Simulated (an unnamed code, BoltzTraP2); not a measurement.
# Carriers in CaC2

Aim: where do the bands of CaC2 have their extrema, how heavy are electrons and holes, and what Seebeck coefficient follows?

Calculated with the unnamed code; DFT PBEsol, scalar-relativistic, plane waves, PAW.

**1. The starting structure**

Symmetry: Immm, No. 71, orthorhombic system. The conventional cell has a = 3.790 Å, b = 4.887 Å, c = 5.360 Å, α = 90.00°, β = 90.00°, γ = 90.00°. Nearest to Ca lie 8 C at 2.62 to 2.75 Å. Nearest to C lie 1 C at 1.26 Å and 4 Ca at 2.62 to 2.75 Å. Farther neighbours are not listed.

**2. A first look on a coarse mesh**

A cheap first run: it tells metal from semiconductor and sets the mesh and the occupations of what follows.

Contents of input.yaml:

```yaml
crystal:
  lattice:
    - [-1.894877, 2.443261, 2.680131]
    - [1.894877, -2.443261, 2.680131]
    - [1.894877, 2.443261, -2.680131]
  atoms:
    - { symbol: Ca, position: [0.0, 0.0, 0.0] }
    - { symbol: C, position: [0.371239, 0.5, 0.871239] }
    - { symbol: C, position: [0.628761, 0.5, 0.128761] }
kpoints:
  mp_grid: { grid: [6, 6, 6] }
hamiltonian:
  xc: pbesol
scf:
  occupations: { method: gaussian, width: 0.1 }
output:
  forces: true
  stress: true
  eigenvalues: true
```

Command:

```sh
$ dft run input.yaml --threads 2 --pin off --max-ram 5120MiB --backend cpu --events-out ev --progress --plain --runs-dir out
```

Numbers of over 12 decimals in the logs are rounded to 6 here.

The log of the run:

```text
Engine: dft, aarch64-unknown-linux-gnu
Pseudopotentials: kind: paw
Pseudopotential: Ca, paw, valence charge 10, recommended cutoff 420 eV (normal), Ca.paw
Pseudopotential: C, paw, valence charge 4, recommended cutoff 420 eV (normal), C.paw
Functional definition: PBEsol
  exchange = pbesol_x
  correlation = pbesol_c
Crystal: 3 atoms, lattice volume = 49.633 Å³
Basis set: ecut = 420 eV, 971 PW (Γ), exchange–correlation on 60×60×60 points (8 copies of the dense FFT grid, shifted against one another)
Bands: 13, of which v1, the nominal top of the filled ones, is band 9 counted from 1 (8 counted from 0)
Symmetry: 8 space group operations
Space group: Immm (ITA 71), of the structure as read, at distance tolerance 3.7e-5 Å
k-points: 46 of 216
Non-local potential: Ca, projectors of the file, l = 0: 3, l = 1: 2, l = 2: 2
Non-local potential: C, projectors of the file, l = 0: 2, l = 1: 2, l = 2: 1
PAW form: soft (Blöchl's): semilocal exchange-correlation on the pseudo side does not see the compensation charge
PAW frozen core: Ca, regenerated for the run's functional, and the local potential with it (the file was generated under x = pbe(κ = 0.804, μ = 0.219515), c = pbe(β = 0.066725))
PAW frozen core: C, regenerated for the run's functional, and the local potential with it (the file was generated under x = pbe(κ = 0.804, μ = 0.219515), c = pbe(β = 0.066725))
PAW one-centre angular grid: Ca, 110 points (default); XC on 64 Gauss nodes
PAW one-centre angular grid: C, 110 points (default); XC on 64 Gauss nodes
Initial density: superposition of atomic densities (neutral atoms: chi_scale 0, normalization atom), corrected by the library's trained network
Initial wavefunctions: pseudopotential atomic-orbital guess
Functional: x = pbesol(κ = 0.804, μ = 0.123457), c = pbesol(β = 0.046)
SCF iter   1: F=—  HF=-2286.874563 eV  |F-HF|=—  |Δ(HF+E_count)|=         —  Δρ=5.93e-3  dr2=1.93e-2  ethr=1.77e-3  ⟨swp⟩=6.2  Hψ=3851  notcnv=0
preconditioner: auto → none  [insulator: Δε(μ)=2.267 eV  Ē_g=15.127 eV  σ=0.100 eV  W_gap=1.00  n_scr=12 (ndim 8)  ℏωp=21.1 eV  f_vac=0.000  D(μ)=0.00/eV (n_scr^D=0)  ε∞_Penn≈2.9]
SCF iter   2: F=—  HF=-2286.869446 eV  |F-HF|=—  |Δ(HF+E_count)|=   5.12e-3  Δρ=1.65e-3  dr2=1.47e-3  ethr=1.07e-4  ⟨swp⟩=2.3  Hψ=1211  notcnv=0
SCF iter   3: F=—  HF=-2286.869761 eV  |F-HF|=—  |Δ(HF+E_count)|=   3.15e-4  Δρ=3.79e-4  dr2=4.22e-5  ethr=8.15e-6  ⟨swp⟩=2.2  Hψ=850  notcnv=0
SCF iter   4: F=—  HF=-2286.869831 eV  |F-HF|=—  |Δ(HF+E_count)|=   6.94e-5  Δρ=1.86e-4  dr2=3.23e-5  ethr=2.34e-7  ⟨swp⟩=2.3  Hψ=1058  notcnv=0
SCF iter   5: F=—  HF=-2286.869821 eV  |F-HF|=—  |Δ(HF+E_count)|=   9.97e-6  Δρ=3.72e-5  dr2=1.17e-6  ethr=1.80e-7  ⟨swp⟩=2.0  Hψ=781  notcnv=0
SCF iter   6: F=-2286.869821 eV  HF=-2286.869821 eV  |F-HF|=6.41e-10  |Δ(HF+E_count)|=   3.56e-7  Δρ=5.21e-6  dr2=1.01e-8  ethr=5.56e-10  ⟨swp⟩=4.1  Hψ=2848  notcnv=0
SCF 1 converged in 6 iterations: F = -2286.869821 eV  dr2 = 1.01e-8
  greatest PAW one-centre occupation: 0.996 electrons in one spin orbital (limit 2), on the Ca atom at site 0 (counted from 0), in its partial waves of l = 0
SCF converged after 6 iterations
Free energy (F): -2286.869821 eV
Harris-Foulkes:  -2286.869821 eV  (|F-HF|=6.41e-10)
Internal energy: -2286.869821 eV  (E = F + TS)
E sigma→0 (E₀):  -2286.869821 eV
Fermi energy:    5.240959 eV
--- Per-component energies (eV) ---
  E_band       = -158.530244
  E_kinetic    = 449.127107
  E_local      = -982.940496  (includes V_loc(G=0)·N_el)
  E_nonlocal   = 120.640696
  E_hartree    = 308.862202
  E_xc         = -228.939991
  E_vxc        = -285.819576  (∫ρ·V_xc dr)
  E_paw        = -1026.628093  (= ΣΔE_a)
  E_vpaw       = -77.263381  (= ΣTr[D̂ρ^β])
  E_aug_tail   = 0.000007  (compensation charges beyond the density's cutoff)
  E_ewald      = -927.152248
  E_core_change = 0.160995  (= ΣΔE_core)
  E_smearing   = -0.000000  (= −TS)
  E_closure    = 0.000000  (closes the sum)
  Σ components = -2286.869821   (vs F -2286.869821, Δ=0.00e0)
--- Forces (eV/Å), atoms counted from 1 ---
  atom   1  Ca     0.00000000     0.00000000    -0.00000000
  atom   2  C      0.00000000     0.01511205     0.00000000
  atom   3  C      0.00000000    -0.01511205     0.00000000
  max |Σ_I F_I| component: 1.97e-31 eV/Å
--- Stress (GPa, compression-positive) ---
       -2.250353       0.000000       0.000000
        0.000000      -2.406221       0.000000
        0.000000       0.000000      -2.550280
  P = ⅓ Tr σ = -2.4023 GPa (-24.023 kbar)
--- Band table (eV; the first three rows and the last of 46) ---
  k-point 0: bands = [... 5 lower, 1.8225, 1.8679, 3.5679, 3.8247, 6.4148, 7.6768, 9.6417, 9.9588]
  k-point 1: bands = [... 5 lower, 0.9624, 2.6127, 3.3431, 3.5740, 6.7454, 8.3025, 9.8253, 10.1174]
  k-point 2: bands = [... 5 lower, 0.6175, 2.7629, 3.0561, 3.4113, 6.7938, 8.4592, 10.5241, 10.8516]
  k-point 45: bands = [... 5 lower, 0.7054, 1.9225, 3.0326, 3.2465, 8.4175, 8.9346, 10.7762, 11.3724]
```

It took 1.7 s on 2 threads of Arm Neoverse V1, shared host; peak memory 0.3 GiB; 2.7 s of CPU time.

The column dr2 measures how far the density is from self-consistency, as an energy; F and HF (Harris–Foulkes) agree once it is small.

Numbers from this step:

- free energy: -2286.8698 eV
- pressure: -2.402 GPa
- energy per atom: -762.2899 eV
- volume per atom: 16.54 Å³
- VBM k: 0.1667, -0.3333, 0.3333
- CBM k: 0, 0, 0
- gap on the ground-state mesh: 2.354 eV
- direct gap on the ground-state mesh: 2.590 eV

The cell starts stretched (-2.4 GPa), and the mesh shows a gap of 2.35 eV.

**3. Relaxation**

Gaps and masses hang on the geometry, which is therefore relaxed at this level first.

input.yaml, the sections that differ from step 2:

```yaml
kpoints:
  mp_grid: { grid: [10, 10, 10] }
scf:
  occupations: { method: gaussian, width: 0.02 }
output:
  forces: true
  stress: true
  eigenvalues: true
  write_density: true
  write_potential: true
  elf: true
  volumetric_format: npy
relax:
  adjacent_minimum: "off"
  f_tol: 0.005
  max_steps: 80
  cell: { stress_tol: 0.05 }
# crystal, hamiltonian: as in step 2
```

The log of the run:

```text
[...]
Crystal: 3 atoms, lattice volume = 49.633 Å³
Basis set: ecut = 420 eV, 971 PW (Γ), exchange–correlation on 60×60×60 points (8 copies of the dense FFT grid, shifted against one another)
Bands: 13, of which v1, the nominal top of the filled ones, is band 9 counted from 1 (8 counted from 0)
Symmetry: 8 space group operations
[...]
k-points: 171 of 1000
[...]
SCF iter   1: F=—  HF=-2286.874742 eV  |F-HF|=—  |Δ(HF+E_count)|=         —  Δρ=5.93e-3  dr2=1.93e-2  ethr=1.77e-3  ⟨swp⟩=6.5  Hψ=15050  notcnv=0
[...]
SCF iter   6: F=-2286.869942 eV  HF=-2286.869942 eV  |F-HF|=9.55e-10  |Δ(HF+E_count)|=   3.32e-7  Δρ=5.11e-6  dr2=9.26e-9  ethr=5.56e-10  ⟨swp⟩=10.6  Hψ=16961  notcnv=0
SCF 1 converged in 6 iterations: F = -2286.869942 eV  dr2 = 9.26e-9
[...]
relax step   1: F+E_penalty+E_count = -2286.86994210 eV  Δ(F+E_penalty+E_count) = +0.000e0 eV  max|allowed force component| = 1.496e-2 eV/Å  Δτ_max = 0.0000 Å  P = -2.402 GPa  Ω = 49.633 Å³  (6 SCF iters, dr2 threshold 1.00e-7 eV, accepted)
Crystal: 3 atoms, lattice volume = 46.298 Å³
Basis set: ecut = 420 eV, 899 PW (Γ), exchange–correlation on 60×60×60 points (8 copies of the dense FFT grid, shifted against one another)
[...]
iter 1 solved again at ethr=8.26e-5 eV; its pass at ethr=3.10e-3 eV (dr2=1.49e-2 eV) is discarded
[...]
SCF iter   6: F=-2286.881682 eV  HF=-2286.881682 eV  |F-HF|=8.33e-10  |Δ(HF+E_count)|=   7.34e-8  Δρ=2.67e-6  dr2=2.30e-9  ethr=7.42e-10  ⟨swp⟩=6.8  Hψ=13182  notcnv=0
SCF 2 converged in 6 iterations: F = -2286.881682 eV  dr2 = 2.30e-9
relax step   2: F+E_penalty+E_count = -2286.88168171 eV  Δ(F+E_penalty+E_count) = -1.174e-2 eV  max|allowed force component| = 1.911e-1 eV/Å  Δτ_max = 0.0109 Å  P = +1.725 GPa  Ω = 46.298 Å³  energy of the carried Pulay correction = +4.383e-3 eV  (6 SCF iters, dr2 threshold 3.00e-7 eV, accepted)
Crystal: 3 atoms, lattice volume = 47.710 Å³
Basis set: ecut = 420 eV, 927 PW (Γ), exchange–correlation on 60×60×60 points (8 copies of the dense FFT grid, shifted against one another)
[...]
SCF iter   6: F=-2286.887957 eV  HF=-2286.887957 eV  |F-HF|=2.02e-10  |Δ(HF+E_count)|=   2.17e-8  Δρ=1.29e-6  dr2=4.24e-10  ethr=1.80e-10  ⟨swp⟩=6.3  Hψ=12378  notcnv=0
SCF 3 converged in 6 iterations: F = -2286.887957 eV  dr2 = 4.24e-10
relax step   3: F+E_penalty+E_count = -2286.88795730 eV  Δ(F+E_penalty+E_count) = -6.276e-3 eV  max|allowed force component| = 1.112e-2 eV/Å  Δτ_max = 0.0068 Å  P = -0.118 GPa  Ω = 47.710 Å³  energy of the carried Pulay correction = +2.490e-3 eV  (6 SCF iters, dr2 threshold 3.00e-7 eV, accepted)
[...]
relax step   4: F+E_penalty+E_count = -2286.88810166 eV  Δ(F+E_penalty+E_count) = -1.444e-4 eV  max|allowed force component| = 4.154e-3 eV/Å  Δτ_max = 0.0003 Å  P = -0.009 GPa  Ω = 47.635 Å³  energy of the carried Pulay correction = +2.589e-3 eV  (6 SCF iters, accepted)
[...]
relax step   5: F+E_penalty+E_count = -2286.88595853 eV  Δ(F+E_penalty+E_count) = +2.143e-3 eV  max|allowed force component| = 1.727e-3 eV/Å  Δτ_max = 0.0000 Å  P = -0.077 GPa  Ω = 47.635 Å³  stress off target by 1.15e-1 GPa  SCF on the basis re-selected at this cell (its energy is not comparable with the rows above)  (6 SCF iters)
[...]
relax step   6: F+E_penalty+E_count = -2286.88606213 eV  Δ(F+E_penalty+E_count) = -1.036e-4 eV  max|allowed force component| = 4.211e-4 eV/Å  Δτ_max = 0.0001 Å  P = +0.004 GPa  Ω = 47.570 Å³  energy of the carried Pulay correction = +8.563e-5 eV  (6 SCF iters, accepted)
[...]
SCF iter   1: F=—  HF=-2286.885994 eV  |F-HF|=—  |Δ(HF+E_count)|=         —  Δρ=4.35e-6  dr2=1.33e-9  ethr=1.30e-6  ⟨swp⟩=3.0  Hψ=20905  notcnv=0
eigensolver tolerance schedule: the retry pair's looser diagonalisation over-reported the residual by 175686.08 of it (diagonalisation noise at an unbounded share of the residual, at the tolerance the schedule requests for it); recorded, not acted on — ethr = c·dr2/N_el stays at c = 1.0e-1
[...]
SCF iter   2: F=—  HF=-2286.885986 eV  |F-HF|=—  |Δ(HF+E_count)|=   7.88e-6  Δρ=2.53e-6  dr2=8.78e-10  ethr=7.41e-12  ⟨swp⟩=4.3  Hψ=5866  notcnv=0
[...]
SCF iter   8: F=-2286.885986 eV  HF=-2286.885986 eV  |F-HF|=0.00e0  |Δ(HF+E_count)|=    0.00e0  Δρ=5.97e-9  dr2=1.56e-14  ethr=1.00e-12  ⟨swp⟩=3.8  Hψ=7522  notcnv=0
SCF 7 converged in 8 iterations: F = -2286.885986 eV  dr2 = 1.56e-14
relax step   7: F+E_penalty+E_count = -2286.88598600 eV  Δ(F+E_penalty+E_count) = +7.613e-5 eV  max|allowed force component| = 4.802e-4 eV/Å  Δτ_max = 0.0000 Å  P = +0.003 GPa  Ω = 47.570 Å³  stress off target by 9.50e-3 GPa  SCF on the basis re-selected at this cell (its energy is not comparable with the rows above)  (8 SCF iters)
[...]
SCF converged after 8 iterations
Free energy (F): -2286.885986 eV
[...]
Internal energy: -2286.885986 eV  (E = F + TS)
E sigma→0 (E₀):  -2286.885986 eV
Fermi energy:    5.568042 eV
[...]
--- Forces (eV/Å), atoms counted from 1 ---
  atom   1  Ca     0.00000000     0.00000000    -0.00000000
  atom   2  C      0.00000000    -0.00048023    -0.00000000
  atom   3  C     -0.00000000     0.00048023     0.00000000
  max |Σ_I F_I| component: 2.37e-30 eV/Å
--- Stress (GPa, compression-positive) ---
        0.009502       0.000000       0.000000
        0.000000      -0.002874      -0.000000
        0.000000      -0.000000       0.002141
  P = ⅓ Tr σ = 0.0029 GPa (0.029 kbar)
--- Band table (eV; the first three rows and the last of 171) ---
  k-point 0: bands = [... 5 lower, 2.1716, 2.2233, 3.9556, 4.2047, 6.6605, 8.0178, 10.1558, 10.4430]
  k-point 1: bands = [... 5 lower, 1.6168, 2.7210, 3.8523, 4.0833, 6.8269, 8.3079, 10.3358, 10.3531]
  k-point 2: bands = [... 5 lower, 1.1610, 3.0458, 3.6447, 3.8662, 7.0891, 8.8470, 10.3267, 10.8218]
  k-point 170: bands = [... 5 lower, 1.0303, 2.2473, 3.3623, 3.5983, 8.8303, 9.3685, 11.2122, 11.9371]
--- Relaxed structure (5 steps of the walk, 5 accepted, 2 SCFs on fresh bases) ---
  F+E_penalty+E_count = -2286.88598600 eV   max|allowed force component| = 4.802e-4 eV/Å   (the final SCF, on the basis selected at the relaxed cell)
  cell:  # Å, volume = 47.5701 Å³
    - [-1.866550, 2.422226, 2.630388]
    - [1.866550, -2.422226, 2.630388]
    - [1.866550, 2.422226, -2.630388]
  atoms:
    - { symbol: Ca, position: [0, 0, 0.0] }
    - { symbol: C, position: [0.370350, 0.5, 0.870350] }
    - { symbol: C, position: [0.629650, 0.500000, 0.129650] }
```

Run time: 29 s. Hardware: 2 threads; peak memory 0.41 GiB; 57 s of CPU time.

Step by step:

```
step  energy less that of the first step (eV)  largest force component (eV/Å)  pressure (GPa)  volume (Å³)
   1                                   0.0000                          0.0150           -2.40        49.63
   2                                  -0.0117                          0.1911            1.72        46.30
   3                                  -0.0180                          0.0111           -0.12        47.71
   4                                  -0.0182                          0.0042           -0.01        47.63
  5*                                  -0.0160                          0.0017           -0.08        47.63
   6                                  -0.0161                          0.0004            0.00        47.57
  7*                                  -0.0160                          0.0005            0.00        47.57
```

Relaxation steps marked * repeat the geometry before them on a plane-wave basis chosen anew for their cell, so energy and pressure can jump there.

The run keeps the 8 symmetry operations that it works with, so distortions that break them were not tested.

```
conventional cell, symmetrised  before  after  change
                         a (Å)   3.790  3.733  -1.5 %
                         b (Å)   4.887  4.844  -0.9 %
                         c (Å)   5.360  5.261  -1.9 %
              volume (Å³/atom)   16.54  15.86  -4.2 %
```

The relaxed structure:

```xyz
3
Lattice="-1.8666 2.4222 2.6304 1.8666 -2.4222 2.6304 1.8666 2.4222 -2.6304" Properties=species:S:1:pos:R:3 pbc="T T T"
Ca    0.0000    0.0000    0.0000
C     1.8666    1.7941    0.0000
C     0.0000    0.6281    2.6304
```

This step gave:

- free energy: -2286.8860 eV
- pressure: 0.002923 GPa
- energy per atom: -762.2953 eV
- volume per atom: 15.86 Å³
- VBM k: 0.2, -0.3000, 0.3
- gap on the ground-state mesh: 2.185 eV
- direct gap on the ground-state mesh: 2.456 eV

ELF in the bc plane of the conventional cell at fractional x = 0.000, with atoms of Ca and C within 0.2 Å of it. It is the smooth field of the valence electrons, not physical close to the nuclei.

Ten even steps from '_' (0.02) to '@' (0.95), each cell a mean:
```
%%%%**..______________==%%%%
%%##==________________..**%%
==::____________________..--
....::::::________..::::::..
++****##**--____..++####****
%%**##@@@@**..__==%%@@%%**##
%%====@@@@%%::..++@@@@##--##
%%----%%@@%%::..++@@@@**..**
%%++**@@@@##::__++@@@@%%++##
######%%%%++..__--##%%%%####
--====++==::______--++++==--
....__..______________......
**++..__________________--**
%%%%++________________--##%%
%%%%##..______________==%%%%
```
Columns run along b (4.8 Å), rows up along c (5.3 Å), edges of the conventional cell, whose origin can differ from the input's. Atoms in or near the plane, at fractional coordinates: Ca at (0.00, 0.00), C at (0.87, 0.50), C at (0.13, 0.50).

Valence density in the bc plane of the conventional cell at fractional x = 0.000, with atoms of Ca and C within 0.2 Å of it. It is the smooth field of the valence electrons, not physical close to the nuclei.

Ten even steps from '_' (0.0 e/Å³) to '@' (6.5 e/Å³), each cell a mean:
```
%%++..__________________--##
--::____________________..--
____________________________
____________________________
____________________________
......________________......
--::::..____________..::::--
----::::____________..::::--
::::....____________....::::
____________________________
____________________________
____________________________
....______________________..
**--..__________________::++
@@**..__________________==%%
```
Columns run along b (4.8 Å), rows up along c (5.3 Å), edges of the conventional cell, whose origin can differ from the input's. Atoms in or near the plane, at fractional coordinates: Ca at (0.00, 0.00), C at (0.87, 0.50), C at (0.13, 0.50).

Electrostatic potential energy in the bc plane of the conventional cell at fractional x = 0.000, with atoms of Ca and C within 0.2 Å of it. With pseudopotentials it is smooth inside the atoms' cores, unlike the true potential.

Ten even steps from '_' (-60 eV) to '@' (10 eV), each cell a mean:
```
__::**%%@@@@@@@@@@@@@@##==__
--++##@@@@@@@@@@@@@@@@%%**==
##%%@@@@@@@@@@@@@@@@@@@@%%##
@@@@@@@@@@@@@@@@@@@@@@@@@@@@
@@@@@@@@@@@@@@@@@@@@@@@@@@@@
%%****%%@@@@@@@@@@@@@@##**##
++....++@@@@@@@@@@@@##::__--
--____==@@@@@@@@@@@@##..__..
**----##@@@@@@@@@@@@%%++::++
@@%%%%@@@@@@@@@@@@@@@@%%%%%%
@@@@@@@@@@@@@@@@@@@@@@@@@@@@
%%%%@@@@@@@@@@@@@@@@@@@@@@%%
**##%%@@@@@@@@@@@@@@@@%%##**
..==##%%@@@@@@@@@@@@@@%%++::
__..**%%@@@@@@@@@@@@@@##--__
```
Columns run along b (4.8 Å; values clipped at the 3rd and 97th percentile), rows up along c (5.3 Å), edges of the conventional cell, whose origin can differ from the input's. Atoms in or near the plane, at fractional coordinates: Ca at (0.00, 0.00), C at (0.87, 0.50), C at (0.13, 0.50).

**4. Tight relaxation**

The runs that follow take small differences, which need a base closer to rest than an ordinary relaxation gives.

Contents of input.yaml:

```yaml
crystal:
  lattice:
    - [-1.8665502128, 2.4222259218, 2.6303878161]
    - [1.8665502128, -2.4222259218, 2.6303878161]
    - [1.8665502128, 2.4222259218, -2.6303878161]
  atoms:
    - { symbol: Ca, position: [0.0, 0.0, 0.0] }
    - { symbol: C, position: [0.3703503543, 0.5, 0.8703503543] }
    - { symbol: C, position: [0.6296496457, 0.5, 0.1296496457] }
kpoints:
  mp_grid: { grid: [10, 10, 10] }
hamiltonian:
  xc: pbesol
scf:
  occupations: { method: fixed }
output:
  forces: true
  stress: true
  eigenvalues: true
relax:
  adjacent_minimum: "off"
  f_tol: 0.001
  max_steps: 60
  cell: { stress_tol: 0.01 }
```

The log of the run:

```text
[...]
Crystal: 3 atoms, lattice volume = 47.570 Å³
Basis set: ecut = 420 eV, 927 PW (Γ), exchange–correlation on 54×54×54 points (8 copies of the dense FFT grid, shifted against one another)
Bands: 13, of which v1, the nominal top of the filled ones, is band 9 counted from 1 (8 counted from 0)
Symmetry: 8 space group operations
[...]
k-points: 171 of 1000
[...]
--- Relaxed structure (1 steps of the walk, 1 accepted, 1 SCFs on fresh bases) ---
[...]
cell:  # Å, volume = 47.5701 Å³
    - [-1.8665502128, 2.4222259218, 2.6303878161]
    - [1.8665502128, -2.4222259218, 2.6303878161]
    - [1.8665502128, 2.4222259218, -2.6303878161]
  atoms:
    - { symbol: Ca, position: [0.0, 0.0, 0.0] }
    - { symbol: C, position: [0.370350, 0.500000, 0.870350] }
    - { symbol: C, position: [0.6296496457, 0.500000, 0.129650] }
[key lines of the parts left out:]
SCF converged after 6 iterations
Free energy (F): -2286.885986 eV
Fermi energy:    4.475371 eV
P = ⅓ Tr σ = 0.0029 GPa (0.029 kbar)
```

Run time: 8.4 s. Hardware: 2 threads; peak memory 0.38 GiB.

Little changed from the start: no atom moved by 0.005 Å and no cell edge by 0.1 %.

Numbers from this step:

- pressure: 0.002924 GPa

(Part 1 of 4 ends here.)

[Launcher and loader lines and one remark on files are left out of these logs.]

[Logs are printed without paths, hosts, clocks, repeated set-up lines and the standing remarks that a program may print on its own settings, such as how far it seeks lower states.]

[Hosts, paths, dates, database ids (printed as entryN), source tags and the programs' standing remarks are cut or masked in the printed files.]
